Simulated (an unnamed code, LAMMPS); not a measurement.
## Relaxing ionic liquid ethylammonium formate on h-BN, from a frame at 300 K (169 atoms)

Wanted: the relaxed structure of ionic liquid ethylammonium formate on h-BN, from a frame at 300 K (169 atoms) and its electronic structure.

Main program and level: unnamed code; Kohn-Sham DFT, LDA, PAW (set soft_2), plane waves.

## 1. Set-up

The cell holds 169 atoms: 32 B, 39 N, 21 C, 63 H and 14 O. Cell: a = 10.000 Å, b = 8.660 Å, c = 18.565 Å, α = 90.0°, β = 90.0°, γ = 90.0°. It derives from BN (2 layer(s) of h-BN, 4 x 2 rectangular cells, a = 2.5 A). 7 ethylammonium, 7 formate placed at random, at 1.03 g/cm³, on a fixed slab of 2 layer(s) of h-BN, 4 x 2 rectangular cells, a = 2.5 Å, filling the gap to the slab's periodic image; overlaps pushed apart, then 10 ps at 700 K with MMFF94 bonds, angles, torsions, charges and radii (Halgren, J. Comput. Chem. 17, 490 (1996)) in harmonic and 12-6 forms; UFF radii (Rappe et al., J. Am. Chem. Soc. 114, 10024 (1992)) and scaled formal charges on the fixed solid; charges of ions scaled by 0.8. Snapshot after 30 ps at 300 K and fixed volume. Regions: solid, 64 atoms (32 B and 32 N); liquid, 105 atoms (21 C, 7 N, 63 H and 14 O).

What the set-up can't give: The network of contacts between molecules at the start is that of the classical potential that made the cell. The functional has no dispersion term, which matters for the binding between molecules or layers, where LDA binds through overlap of densities alone. Sampling is at Γ alone, for a cell whose shortest periodic width is 9 Å.

## 2. How the cell was made

A classical potential supplies the starting structure, since it reaches far longer times than DFT.

This step: classical MD, MMFF94 bonds, angles, torsions, charges and radii (Halgren, J. Comput. Chem. 17, 490 (1996)) in harmonic and 12-6 forms; UFF radii (Rappe et al., J. Am. Chem. Soc. 114, 10024 (1992)) and scaled formal charges on the fixed solid; charges of ions scaled by 0.8 (LAMMPS 22 Jul 2025 - Update 4).

The input, in.lmp:

```
# ionic liquid ethylammonium formate on h-BN
units real
atom_style full
boundary p p p
bond_style harmonic
angle_style harmonic
dihedral_style opls
improper_style harmonic
special_bonds lj 0 0 0.5 coul 0 0 0.75
read_data data.lmp
group solid id <= 64
group liq subtract all solid
fix hold solid setforce 0 0 0
neigh_modify exclude group solid solid
neigh_modify delay 0 every 1 check yes one 4000
comm_modify cutoff 12.0
timestep 0.5
thermo_style custom step time temp pe press density
compute tl liq temp
thermo_modify temp tl
thermo_modify norm yes
# push overlapping molecules apart
pair_style soft 2.6
pair_coeff * * 0.0
variable a equal ramp(1,60)
fix ad all adapt 1 pair soft a * * v_a
velocity liq create 700 807061 mom yes dist gaussian
fix lim liq nve/limit 0.03
fix lan liq langevin 700 700 50 807062 zero yes
thermo 1000
run 3000 post no
unfix ad
pair_style lj/cut/coul/long 7.8
pair_modify mix arithmetic
# [... 26 lines left out ...]
compute msd liq msd com yes
thermo 7500
fix md liq nvt temp 300 300 100
run 30000 post no
print "== T300: mean square displacement over the hold $(c_msd[4]:%.2f) A^2"
unfix md
uncompute msd
write_dump all custom T300.dump id type xs ys zs modify sort id
```

On the command line:

```
$ lmp -in in.lmp -log none -nocite
```

Output:

```text
LAMMPS (22 Jul 2025 - Update 4)
Reading data file ...
  orthogonal box = (0 0 0) to (10 8.66025 18.56523)
  169 atoms
  orthogonal box = (0 0 0) to (10 8.66025 18.56523)
  91 bonds
  147 angles
  126 dihedrals
  7 impropers
WARNING: Temperature for thermo pressure is not for group all
WARNING: Bond/angle/dihedral extent > half of periodic box length
   Step          Time           Temp          PotEng         Press         Density
         0   0              700            0.06652405     8130.4382      1.4788878
      1000   500            568.496        0.97358446     21815.134      1.4788878
[... 52 lines left out ...]
WARNING: Bond/angle/dihedral extent > half of periodic box length
   Step          Time           Temp          PotEng         Press         Density
[... 2 lines left out ...]
     30000   29000          281.86679     -8.0087899      975.94184      1.4788878
     37500   36500          307.20041     -7.9725854      11020.574      1.4788878
     45000   44000          289.84135     -7.9682311      3751.319       1.4788878
     47000   46000          343.276       -8.028238       7169.4408      1.4788878
WARNING: Bond/angle/dihedral extent > half of periodic box length
== T300: mean square displacement over the hold 3.92 A^2
```

The input also reads data.lmp (atoms, bonds and types; not printed here).

## 3. Single point at the start

A single point comes first, to see the forces before anything moves.

The input, input.yaml:

```yaml
crystal:
  lattice:
    - [10.0, 0.0, 0.0]
    - [0.0, 8.66025, 0.0]
    - [0.0, 0.0, 18.56523]
  atoms:
    - { symbol: B, position: [0.0, 0.0, 0.0] }
    - { symbol: "N", position: [0.125, 0.08333, 0.0] }
    - { symbol: B, position: [0.125, 0.25, 0.0] }
    - { symbol: "N", position: [0.0, 0.33334, 0.0] }
    - { symbol: B, position: [0.0, 0.5, 0.0] }
    - { symbol: "N", position: [0.125, 0.58333, 0.0] }
    - { symbol: B, position: [0.125, 0.75, 0.0] }
    - { symbol: "N", position: [0.0, 0.83334, 0.0] }
    - { symbol: B, position: [0.25, 0.0, 0.0] }
    - { symbol: "N", position: [0.375, 0.08333, 0.0] }
    - { symbol: B, position: [0.375, 0.25, 0.0] }
    - { symbol: "N", position: [0.25, 0.33334, 0.0] }
    - { symbol: B, position: [0.25, 0.5, 0.0] }
    - { symbol: "N", position: [0.375, 0.58333, 0.0] }
    - { symbol: B, position: [0.375, 0.75, 0.0] }
    - { symbol: "N", position: [0.25, 0.83334, 0.0] }
    - { symbol: B, position: [0.5, 0.0, 0.0] }
    - { symbol: "N", position: [0.625, 0.08333, 0.0] }
    - { symbol: B, position: [0.625, 0.25, 0.0] }
    - { symbol: "N", position: [0.5, 0.33334, 0.0] }
    - { symbol: B, position: [0.5, 0.5, 0.0] }
    - { symbol: "N", position: [0.625, 0.58333, 0.0] }
    - { symbol: B, position: [0.625, 0.75, 0.0] }
    - { symbol: "N", position: [0.5, 0.83334, 0.0] }
    - { symbol: B, position: [0.75, 0.0, 0.0] }
    - { symbol: "N", position: [0.875, 0.08333, 0.0] }
    - { symbol: B, position: [0.875, 0.25, 0.0] }
    - { symbol: "N", position: [0.75, 0.33334, 0.0] }
    - { symbol: B, position: [0.75, 0.5, 0.0] }
    - { symbol: "N", position: [0.875, 0.58333, 0.0] }
    - { symbol: B, position: [0.875, 0.75, 0.0] }
    - { symbol: "N", position: [0.75, 0.83334, 0.0] }
    [... 131 atom lines left out ...]
    - { symbol: O, position: [0.99035, 0.37247, 0.46745] }
    - { symbol: H, position: [0.09726, 0.16807, 0.45794] }
    - { symbol: O, position: [0.66652, 0.62854, 0.63858] }
    - { symbol: C, position: [0.55669, 0.58101, 0.62283] }
    - { symbol: O, position: [0.50135, 0.58087, 0.5609] }
    - { symbol: H, position: [0.49521, 0.5275, 0.66737] }
kpoints:
  mp_grid: { grid: [1, 1, 1] }
hamiltonian:
  xc: lda
scf:
  occupations: { method: fixed }
output:
  forces: true
  stress: true
  populations: true
  dos:
    method: { smearing: { sigma: 0.08 } }
    de: 0.1
    projected:
      site_lists:
        B: [B]
        C: [C]
        H: [H]
        "N": ["N"]
        O: [O]
        solid: [0, 1, 2, 3, 4, 5, 6, 7, 8, 9, 10, 11, 12, 13, 14, 15, 16, 17, 18, 19, 20, 21, 22, 23, 24, 25, 26, 27, 28, 29, 30, 31, 32, 33, 34, 35, 36, 37, 38, 39, 40, 41, 42, 43, 44, 45, 46, 47, 48, 49, 50, 51, 52, 53, 54, 55, 56, 57, 58, 59, 60, 61, 62, 63]
  eigenvalues: true
```

On the command line:

```
$ dft run input.yaml --threads 4 --pin off --max-ram 8192MiB --backend cpu --events-out ev --progress --plain --runs-dir out
```

Output:

```text
Engine: dft, aarch64-unknown-linux-gnu
Pseudopotentials: kind: paw
Pseudopotential: B, paw, valence charge 3, recommended cutoff 420 eV (normal), B.paw
Pseudopotential: N, paw, valence charge 5, recommended cutoff 420 eV (normal), N.paw
Pseudopotential: C, paw, valence charge 4, recommended cutoff 420 eV (normal), C.paw
Pseudopotential: H, paw, valence charge 1, recommended cutoff 420 eV (normal), H.paw
Pseudopotential: O, paw, valence charge 6, recommended cutoff 420 eV (normal), O.paw
[... 3 lines on functional and potentials left out ...]
Crystal: 169 atoms, lattice volume = 1607.795 Å³
Basis set: ecut = 420 eV, 31431 PW (Γ)
Bands: 430, of which v1, the nominal top of the filled ones, is band 261 counted from 1 (260 counted from 0)
Symmetry: 1 space group operations
Space group: P1 (ITA 1), of the structure as read, at distance tolerance 1.2e-4 Å
k-points: 1
[... 15 lines on functional and potentials left out ...]
Initial density: superposition of atomic densities (neutral atoms: chi_scale 0, normalization atom), corrected by the library's trained network
Initial wavefunctions: pseudopotential atomic-orbital guess
Functional: x = slater, c = lda
SCF iter   1: F=—  HF=-33325.396163 eV  |F-HF|=—  |Δ(HF+E_count)|=         —  Δρ=9.41e-3  dr2=1.63e0  ethr=1.77e-3  ⟨swp⟩=5.0  Hψ=1510  notcnv=0  defer=166
preconditioner: auto → Resta (q_TF=auto, 2.262 Å⁻¹)  ε∞=2.8  [insulator: Δε(μ)=3.668 eV  Ē_g=15.933 eV  n_scr=316 (ndim 8)  ℏωp=21.2 eV  f_vac=0.184  ε∞_Penn≈2.8]
SCF iter   2: F=—  HF=-33324.957798 eV  |F-HF|=—  |Δ(HF+E_count)|=   4.38e-1  Δρ=3.97e-3  dr2=3.27e-1  ethr=3.13e-4  ⟨swp⟩=3.0  Hψ=766  notcnv=0  defer=165
SCF iter   3: F=—  HF=-33324.857970 eV  |F-HF|=—  |Δ(HF+E_count)|=   9.98e-2  Δρ=2.07e-3  dr2=1.02e-1  ethr=6.27e-5  ⟨swp⟩=4.0  Hψ=536  notcnv=0  defer=167
SCF iter   4: F=—  HF=-33324.827283 eV  |F-HF|=—  |Δ(HF+E_count)|=   3.07e-2  Δρ=9.90e-4  dr2=2.21e-2  ethr=1.96e-5  ⟨swp⟩=3.0  Hψ=759  notcnv=0  defer=167
SCF iter   5: F=—  HF=-33324.821326 eV  |F-HF|=—  |Δ(HF+E_count)|=   5.96e-3  Δρ=4.65e-4  dr2=4.47e-3  ethr=4.24e-6  ⟨swp⟩=3.0  Hψ=531  notcnv=0  defer=167
SCF iter   6: F=—  HF=-33324.820114 eV  |F-HF|=—  |Δ(HF+E_count)|=   1.21e-3  Δρ=2.05e-4  dr2=7.69e-4  ethr=8.57e-7  ⟨swp⟩=2.0  Hψ=528  notcnv=0  defer=167
SCF iter   7: F=—  HF=-33324.819930 eV  |F-HF|=—  |Δ(HF+E_count)|=   1.85e-4  Δρ=7.48e-5  dr2=9.08e-5  ethr=1.47e-7  ⟨swp⟩=2.0  Hψ=528  notcnv=0  defer=166
SCF iter   8: F=—  HF=-33324.819708 eV  |F-HF|=—  |Δ(HF+E_count)|=   2.22e-4  Δρ=3.34e-5  dr2=1.77e-5  ethr=1.74e-8  ⟨swp⟩=2.0  Hψ=689  notcnv=0  defer=166
SCF iter   9: F=—  HF=-33324.819711 eV  |F-HF|=—  |Δ(HF+E_count)|=   3.58e-6  Δρ=2.15e-5  dr2=6.81e-6  ethr=3.39e-9  ⟨swp⟩=3.0  Hψ=527  notcnv=0  defer=166
SCF iter  10: F=—  HF=-33324.819711 eV  |F-HF|=—  |Δ(HF+E_count)|=   1.99e-7  Δρ=4.10e-6  dr2=3.46e-7  ethr=1.30e-9  ⟨swp⟩=3.0  Hψ=527  notcnv=0  defer=166
SCF iter  11: F=-33324.819711 eV  HF=-33324.819711 eV  |F-HF|=3.60e-8  |Δ(HF+E_count)|=   3.20e-7  Δρ=1.60e-6  dr2=5.03e-8  ethr=1.92e-11  ⟨swp⟩=22.0  Hψ=3725  notcnv=0
SCF 1 converged in 11 iterations: F = -33324.819711 eV  dr2 = 5.03e-8
  greatest PAW one-centre occupation: 0.871 electrons in one spin orbital (limit 2), on the O atom at site 165 (counted from 0), in its partial waves of l = 0
SCF converged after 11 iterations
Free energy (F): -33324.819711 eV
Harris-Foulkes:  -33324.819711 eV  (|F-HF|=3.60e-8)
Internal energy: -33324.819711 eV  (E = F + TS)
E sigma→0 (E₀):  -33324.819711 eV
Fermi energy:    1.805448 eV
--- Per-component energies (eV) ---
  E_band       = -3308.073507
  E_kinetic    = 11999.127061
  E_local      = -41607.073277  (includes V_loc(G=0)·N_el)
  E_nonlocal   = 3652.404729
  E_hartree    = 15850.470102
  E_xc         = -5869.206769
  E_vxc        = -7398.969996  (∫ρ·V_xc dr)
  E_paw        = -10998.874945  (= ΣΔE_a)
  E_vpaw       = -1654.454162  (= ΣTr[D̂ρ^β])
  E_aug_tail   = -0.041207  (compensation charges beyond the density's cutoff)
  E_ewald      = -6358.890203
  E_core_change = 7.264798  (= ΣΔE_core)
  E_smearing   = -0.000000  (= −TS)
  E_closure    = -0.000000  (closes the sum)
  Σ components = -33324.819711   (vs F -33324.819711, Δ=0.00e0)
--- Forces (eV/Å), atoms counted from 1 ---
  atom   1  B     -0.04402919     0.18368115     0.01614545
  atom   2  N      0.00858536    -0.14931921     0.01457650
  atom   3  B     -0.03517820     0.18546423    -0.00647526
  atom   4  N     -0.01895877    -0.16350664     0.19987384
  atom   5  B     -0.03422943     0.10882323    -0.10288346
  atom   6  N      0.03250811    -0.10958502     0.02916185
  atom   7  B     -0.02277812     0.10924163     0.00034065
  atom   8  N      0.01440892    -0.12847355    -0.00568561
  atom   9  B      0.06445199     0.19361755     0.03212128
  atom  10  N     -0.02581823    -0.15092866     0.06213008
  atom  11  B     -0.01037834     0.09886127    -0.03607857
  atom  12  N      0.00681398    -0.12151995     0.03293098
  atom  13  B     -0.05513402     0.09336677    -0.00009333
  atom  14  N      0.03059719    -0.11271987    -0.01940721
[...]
atom 168  O      0.49391674     0.06906646     0.71074437
  atom 169  H     -0.10917282    -0.01158641    -0.02617018
  max |Σ_I F_I| component: 9.42e-5 eV/Å
--- Stress (GPa, compression-positive) ---
       -0.890973      -0.188147       0.065705
       -0.188147      -0.999131      -0.134301
        0.065705      -0.134301       0.236538
  P = ⅓ Tr σ = -0.5512 GPa (-5.512 kbar)
--- Band table (eV) ---
  k-point 0: bands = ["-20.1267", "-19.8209", "-19.7515", "-19.4635", [... 414 levels ...], "12.6496", "12.6621", "12.6696", "12.6968", "12.7040", "12.7282", "12.7503", "12.8353", "12.8610", "12.9068", "12.9294", "12.9778"]
--- Löwdin populations: 169 sites ---
  site symbol       q [e]
     0      B      2.6220
     1      N      5.3239
     2      B      2.6214
[...]
168      H      0.9145
  spilling = 0.009840 (of n_electrons = 522.000000)
```

It took 37 s on 4 threads of Arm Neoverse V1, shared host; peak memory 2 GiB; 2.3 min of CPU time.

In the SCF lines HF is the Harris–Foulkes energy and dr2 the Hartree energy of the density residual, in eV; the loop may stop once dr2 is under the threshold and the program's other checks hold. Hψ counts applications of the Hamiltonian.

The run gave:

```yaml
free_energy: -33324.8197 eV
free_energy_per_atom: -197.1883 eV/atom
scf_cycles: 11
pressure: -0.5512 GPa
r_m_s_force_component: 0.7152 eV/Å
longest_force: 3.926 eV/Å
fermi_energy: 1.805 eV
spacing_of_highest_filled_and_lowest_empty_level: 3.257 eV
spilling_of_the_projection: 0.00984
```

The r.m.s. force component of 0.72 eV/Å and the pressure of -0.55 GPa set the starting point.

Neighbours are counted within 1.27 Å (H-N), 1.34 Å (H-C), 1.82 Å (N-B), 1.79 Å (N-C), 1.85 Å (C-C), 1.68 Å (C-O).

Length of the force by element and coordination:

```csv
element,coordination,atoms,mean length of the force (eV/Å),spread,least,most
B,all,32,0.163,0.0509,0.0715,0.250
C,all,21,2.16,0.824,0.837,3.65
C,3,7,2.27,0.821,1.17,3.35
C,4,14,2.10,0.820,0.837,3.65
H,all,63,1.02,0.598,0.113,3.93
N,all,39,0.477,0.780,0.0661,3.50
N,3,32,0.152,0.0393,0.0661,0.259
N,4,7,1.96,0.832,0.760,3.50
O,all,14,1.21,0.571,0.310,2.47
```

(Part 1 of 3 ends here.)

[Logs are printed without paths, hosts, clocks, repeated set-up lines and the standing remarks that a program may print on its own settings, such as how far it seeks lower states.]

[Hosts, paths, dates, database ids (printed as entryN), source tags and the programs' standing remarks are cut or masked in the printed files.]

[The MMFF94 radii named for the starting cell were scaled by 0.96; in molecules described by MMFF94, hydrogen bound to N, O or S took a small fixed 12-6 site in their place.]
